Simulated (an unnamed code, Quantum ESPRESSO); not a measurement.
## NdH2 (Fm-3m): what goes wrong in a phonon run

Aim: a sound run on NdH2 (Fm-3m), then inputs with one fault each.

Main program and level: Quantum ESPRESSO 7.5; DFT PBEsol, scalar-relativistic, plane waves, PseudoDojo norm-conserving, 4f in core pseudopotentials.

## Step 1: Starting point

It takes space group Fm-3m (No. 225, cubic). Conventional cell: a = 5.423 Å, b = 5.423 Å, c = 5.423 Å, α = 90.00°, β = 90.00°, γ = 90.00°. Nearest to Nd lie 8 H at 2.35 Å. H has 4 Nd at 2.35 Å nearest. Farther neighbours are not listed.

Structure file:

```cif
data_structure
_symmetry_space_group_name_H-M 'Fm-3m'
_symmetry_Int_Tables_number 225
_cell_length_a 5.4228
_cell_length_b 5.4228
_cell_length_c 5.4228
_cell_angle_alpha 90.000
_cell_angle_beta 90.000
_cell_angle_gamma 90.000
_cell_volume 159.47
loop_
_atom_site_label
_atom_site_type_symbol
_atom_site_symmetry_multiplicity
_atom_site_Wyckoff_symbol
_atom_site_fract_x
_atom_site_fract_y
_atom_site_fract_z
_atom_site_occupancy
Nd1 Nd 4 a 0.00000 0.00000 0.00000 1
H1 H 8 c 0.75000 0.25000 0.75000 1
```

## Step 2: Self-consistent run for the response

Perturbation theory inherits every error of the wavefunctions, so the threshold is set near the limit of the arithmetic. Occupations are smeared.

Input file scf.in:

```
 &control
    calculation='scf',
    prefix='x',
    outdir='./tmp',
    pseudo_dir='./pseudo',
    tprnfor=.true.,
    tstress=.true.,
 /
 &system
    ibrav=2,
    celldm(1)=10.24763189,
    nat=3,
    ntyp=2,
    ecutwfc=64.0,
    input_dft='pbesol',
    occupations='smearing',
    smearing='mv',
    degauss=0.02,
 /
 &electrons
    conv_thr=1.0d-12,
    mixing_beta=0.7,
    electron_maxstep=100,
 /
ATOMIC_SPECIES
 Nd    144.2420  Nd.upf
 H       1.0080  H.upf
ATOMIC_POSITIONS crystal
 Nd     0.000000000   0.000000000   0.000000000
 H      0.750000000   0.750000000   0.750000000
 H      0.250000000   0.250000000   0.250000000
K_POINTS automatic
 12 12 12 0 0 0
```

The run is started by

```bash
> OMP_NUM_THREADS=1 mpirun -n 4 pw.x -nk 4 -in scf.in > scf.out
```

The program printed:

```text
[banners, grids, parts of the stress and lines that vanish by symmetry left out]
Program PWSCF v.7.5
     IMPORTANT: XC functional enforced from input :
     Exchange-correlation= PBESOL
                           (   1   4  10   8   0   0   0)
[...]
kinetic-energy cutoff     =      64.0000  Ry
     charge density cutoff     =     256.0000  Ry
     scf convergence threshold =      1.0E-12
[...]
Exchange-correlation= PBESOL
                           (   1   4  10   8   0   0   0)
[...]
48 Sym. Ops., with inversion, found
[...]
number of k points=    72  Marzari-Vanderbilt smearing, width (Ry)=  0.0200
[...]
End of self-consistent calculation
[...]
the Fermi energy is     9.5531 ev
!    total energy              =     -78.73328899 Ry
[...]
convergence has been achieved in   9 iterations
[...]
atom    1 type  1   force =     0.00000000    0.00000000   -0.00000000
     atom    2 type  2   force =     0.00000000    0.00000000   -0.00000000
     atom    3 type  2   force =     0.00000000    0.00000000    0.00000000
     Total force =     0.000000     Total SCF correction =     0.000000
[...]
total   stress  (Ry/bohr**3)                   (kbar)     P=       -0.14
[...]
XML data file, charge density, pseudopotentials, collected wavefunctions

   JOB DONE.
```

The job ended after 8.2 s (4 MPI ranks of Arm Neoverse V2, shared host).

Read from the output:

```
volume per atom   : 13.29 Å³
pressure          : -0.01400 GPa
gap on the k-mesh : 0 eV
```

The cell stands at -0.014 GPa, close enough for phonons.

## Step 3: Zone-centre response

At q = 0 one unit cell holds all displacements; symmetry groups them into irreducible representations that are solved one by one. With smeared occupations no response to a homogeneous field can be asked.

Input file ph.in:

```
phonons
 &inputph
    prefix='x',
    outdir='./tmp',
    fildyn='g.dyn',
    tr2_ph=1.0d-18,
    alpha_mix(1)=0.4,
    nmix_ph=8,
 /
0.000000000 0.000000000 0.000000000
```

The run is started by

```bash
> OMP_NUM_THREADS=1 mpirun -n 4 ph.x -nk 4 -in ph.in > ph.out
```

The program printed:

```text
[banners, grids, parts of the stress and lines that vanish by symmetry left out]
[banner, memory and clock lines left out]
Program PHONON v.7.5

     ./tmp/x.save/

     IMPORTANT: XC functional enforced from input :
     Exchange-correlation= PBESOL
                           (   1   4  10   8   0   0   0)
     Any further DFT definition will be discarded
     Please, verify this is what you really want

     G-vector sticks info

     Reading collected, re-writing distributed wavefunctions in ./tmp/

     Number and degeneracy of irreps per q-point
       N         xq(1)         xq(2)         xq(3)   N irreps
       1   0.000000000   0.000000000   0.000000000       3
        3   3   3

     Calculation of q =    0.0000000   0.0000000   0.0000000

     phonons

     bravais-lattice index     =            2
     lattice parameter (alat)  =      10.2476  a.u.
     unit-cell volume          =     269.0361 (a.u.)^3
     number of atoms/cell      =            3
     number of atomic types    =            2
     kinetic-energy cut-off    =      64.0000  Ry
     charge density cut-off    =     256.0000  Ry
     convergence threshold     =      1.0E-18
     beta                      =       0.4000
     number of iterations used =            8
     Exchange-correlation= PBESOL
                           (   1   4  10   8   0   0   0)

     celldm(1)=   10.24763  celldm(2)=    0.00000  celldm(3)=    0.00000
     celldm(4)=    0.00000  celldm(5)=    0.00000  celldm(6)=    0.00000

     crystal axes: (cart. coord. in units of alat)
               a(1) = ( -0.5000  0.0000  0.5000 )
               a(2) = (  0.0000  0.5000  0.5000 )
               a(3) = ( -0.5000  0.5000  0.0000 )

     reciprocal axes: (cart. coord. in units 2 pi/alat)
               b(1) = ( -1.0000 -1.0000  1.0000 )
               b(2) = (  1.0000  1.0000  1.0000 )
               b(3) = ( -1.0000  1.0000 -1.0000 )

     Atoms inside the unit cell:

     Cartesian axes

     site n.  atom      mass           positions (alat units)
        1  Nd    144.2420   tau(    1) = (    0.00000    0.00000    0.00000  )
        2  H       1.0080   tau(    2) = (   -0.75000    0.75000    0.75000  )
        3  H       1.0080   tau(    3) = (   -0.25000    0.25000    0.25000  )

     Computing dynamical matrix for
                    q = (   0.0000000   0.0000000   0.0000000 )

     49 Sym.Ops. (with q -> -q+G )

     G cutoff =  680.9689  (  18643 G-vectors)     FFT grid: ( 40, 40, 40)

     number of k points=    72  Marzari-Vanderbilt smearing, width (Ry)=  0.0200
                       cart. coord. in units 2pi/alat
        k(    1) = (   0.0000000   0.0000000   0.0000000), wk =   0.0011574
        k(    2) = (  -0.0833333   0.0833333  -0.0833333), wk =   0.0092593
        k(    3) = (  -0.1666667   0.1666667  -0.1666667), wk =   0.0092593
        [... further k-points left out ...]

     PseudoPot. # 1 for Nd read from file:
     ./pseudo/Nd.upf
     Pseudo is Norm-conserving + core correction, Zval = 11.0
     Using radial grid of 1764 points,  7 beta functions with:
                l(1) =   0
                l(2) =   0
                l(3) =   1
                l(4) =   1
                l(5) =   2
                l(6) =   2
                l(7) =   3

     PseudoPot. # 2 for H  read from file:
     ./pseudo/H.upf
     Pseudo is Norm-conserving, Zval =  1.0
     Using radial grid of 1180 points,  3 beta functions with:
                l(1) =   0
                l(2) =   0
                l(3) =   1

     Mode symmetry, O_h (m-3m)  point group:

     Atomic displacements:
     There are    3 irreducible representations

     Representation     1      3 modes -  To be done

     Representation     2      3 modes -  To be done

     Representation     3      3 modes -  To be done

     Alpha used in Ewald sum =   2.6000

     Representation #   1 modes #   1   2   3

     Self-consistent Calculation
      thresh= 1.000E-02 alpha_mix =  0.400 |ddv_scf|^2 =  1.210E-08
      thresh= 1.100E-05 alpha_mix =  0.400 |ddv_scf|^2 =  1.921E-09
      thresh= 4.383E-06 alpha_mix =  0.400 |ddv_scf|^2 =  8.685E-12
      thresh= 2.947E-07 alpha_mix =  0.400 |ddv_scf|^2 =  1.220E-13
      thresh= 3.493E-08 alpha_mix =  0.400 |ddv_scf|^2 =  2.250E-14
      thresh= 1.500E-08 alpha_mix =  0.400 |ddv_scf|^2 =  3.038E-17
      thresh= 5.512E-10 alpha_mix =  0.400 |ddv_scf|^2 =  3.748E-18
      thresh= 1.936E-10 alpha_mix =  0.400 |ddv_scf|^2 =  6.512E-21

     End of self-consistent calculation

     Convergence has been achieved

     Representation #   2 modes #   4   5   6

     Self-consistent Calculation
      thresh= 1.000E-02 alpha_mix =  0.400 |ddv_scf|^2 =  3.423E-09
      thresh= 5.851E-06 alpha_mix =  0.400 |ddv_scf|^2 =  7.714E-10
      thresh= 2.777E-06 alpha_mix =  0.400 |ddv_scf|^2 =  1.428E-11
      thresh= 3.778E-07 alpha_mix =  0.400 |ddv_scf|^2 =  5.919E-13
      thresh= 7.694E-08 alpha_mix =  0.400 |ddv_scf|^2 =  2.625E-13
      thresh= 5.123E-08 alpha_mix =  0.400 |ddv_scf|^2 =  1.459E-15
[...]
End of self-consistent calculation

     Convergence has been achieved

     Representation #   3 modes #   7   8   9

     Self-consistent Calculation
[...]
thresh= 1.988E-05 alpha_mix =  0.400 |ddv_scf|^2 =  1.006E-09
      thresh= 3.171E-06 alpha_mix =  0.400 |ddv_scf|^2 =  3.344E-12
      thresh= 1.829E-07 alpha_mix =  0.400 |ddv_scf|^2 =  8.155E-13
      thresh= 9.030E-08 alpha_mix =  0.400 |ddv_scf|^2 =  2.097E-15
      thresh= 4.579E-09 alpha_mix =  0.400 |ddv_scf|^2 =  3.126E-17
      thresh= 5.591E-10 alpha_mix =  0.400 |ddv_scf|^2 =  1.395E-18
      thresh= 1.181E-10 alpha_mix =  0.400 |ddv_scf|^2 =  4.912E-21

     End of self-consistent calculation

     Convergence has been achieved

     Number of q in the star =    1
     List of q in the star:
          1   0.000000000   0.000000000   0.000000000

     Diagonalizing the dynamical matrix

     q = (    0.000000000   0.000000000   0.000000000 )

 **************************************************************************
     freq (    1) =      -0.144215 [THz] =      -4.810494 [cm-1]
     freq (    2) =      -0.144215 [THz] =      -4.810494 [cm-1]
     freq (    3) =      -0.144215 [THz] =      -4.810494 [cm-1]
     freq (    4) =      26.042663 [THz] =     868.689717 [cm-1]
     freq (    5) =      26.042663 [THz] =     868.689717 [cm-1]
     freq (    6) =      26.042663 [THz] =     868.689717 [cm-1]
     freq (    7) =      31.490174 [THz] =    1050.399130 [cm-1]
     freq (    8) =      31.490174 [THz] =    1050.399130 [cm-1]
     freq (    9) =      31.490174 [THz] =    1050.399130 [cm-1]
 **************************************************************************

     Mode symmetry, O_h (m-3m)  point group:

     freq (   1-   3) =         -4.8  [cm-1]   --> T_1u G_15  G_4- I
     freq (   4-   6) =        868.7  [cm-1]   --> T_1u G_15  G_4- I
     freq (   7-   9) =       1050.4  [cm-1]   --> T_2g G_25' G_5+ R
```

The job ended after 1.9 min (4 MPI ranks).

This step gave:

```yaml
largest_acoustic_frequency_at_the_zone_centre_before_the_sum_rule: -4.81 cm⁻¹
highest_optical_zone_centre_mode_no_lo_to_term: 1050 cm⁻¹
lowest_optical_zone_centre_mode: 868.7 cm⁻¹
```

The acoustic modes at Γ come out as far as 4.8 cm⁻¹ from zero, where they should vanish, a small numerical error.

## Step 4: Self-consistent run for the response: one k-point

A fault is put into the input on purpose.

Changes to scf.in since step 2:

```diff
@@ -20,5 +20,5 @@
  &electrons
-    conv_thr=1.0d-12,
+    conv_thr=1.0d-10,
     mixing_beta=0.7,
-    electron_maxstep=100,
+    electron_maxstep=60,
  /
@@ -32,2 +32,2 @@
 K_POINTS automatic
- 12 12 12 0 0 0
+ 1 1 1 0 0 0
```

The run is started by

```bash
> OMP_NUM_THREADS=1 mpirun -n 4 pw.x -nk 1 -in scf.in > scf.out
```

The program printed:

```text
[banners, grids, parts of the stress and lines that vanish by symmetry left out]
[banner, memory and clock lines left out]
Program PWSCF v.7.5

[...]
Exchange-correlation= PBESOL
                           (   1   4  10   8   0   0   0)
[...]
kinetic-energy cutoff     =      64.0000  Ry
     charge density cutoff     =     256.0000  Ry
     scf convergence threshold =      1.0E-10
[...]
Exchange-correlation= PBESOL
                           (   1   4  10   8   0   0   0)
[...]
48 Sym. Ops., with inversion, found
[...]
number of k points=     1  Marzari-Vanderbilt smearing, width (Ry)=  0.0200
[...]
End of self-consistent calculation
[...]
the Fermi energy is    10.5834 ev
!    total energy              =     -78.43788719 Ry
[...]
convergence has been achieved in   8 iterations
[...]
atom    1 type  1   force =     0.00000000    0.00000000    0.00000000
     atom    2 type  2   force =    -0.00000000   -0.00000000    0.00000000
     atom    3 type  2   force =     0.00000000    0.00000000   -0.00000000
     Total force =     0.000000     Total SCF correction =     0.000000
[...]
total   stress  (Ry/bohr**3)                   (kbar)     P=      288.83
[...]
XML data file, charge density, pseudopotentials, collected wavefunctions
```

Wall time 0.83 s (4 MPI ranks); 3 s of CPU time.

The program raised no error, yet the settings are not those of a careful run.

The fault: one k-point; the pressure is 28.88 GPa against -0.01400 GPa in the sound run.

One point can't stand for the zone of a small cell; the mesh has to be converged.

(Part 1 of 2 ends here.)

[Host names and launcher messages were left out of these logs when they were recorded.]

[Logs are printed without paths, hosts, clocks, repeated set-up lines and the standing remarks that a program may print on its own settings, such as how far it seeks lower states.]

[Hosts, paths, dates, database ids (printed as entryN), source tags and the programs' standing remarks are cut or masked in the printed files.]
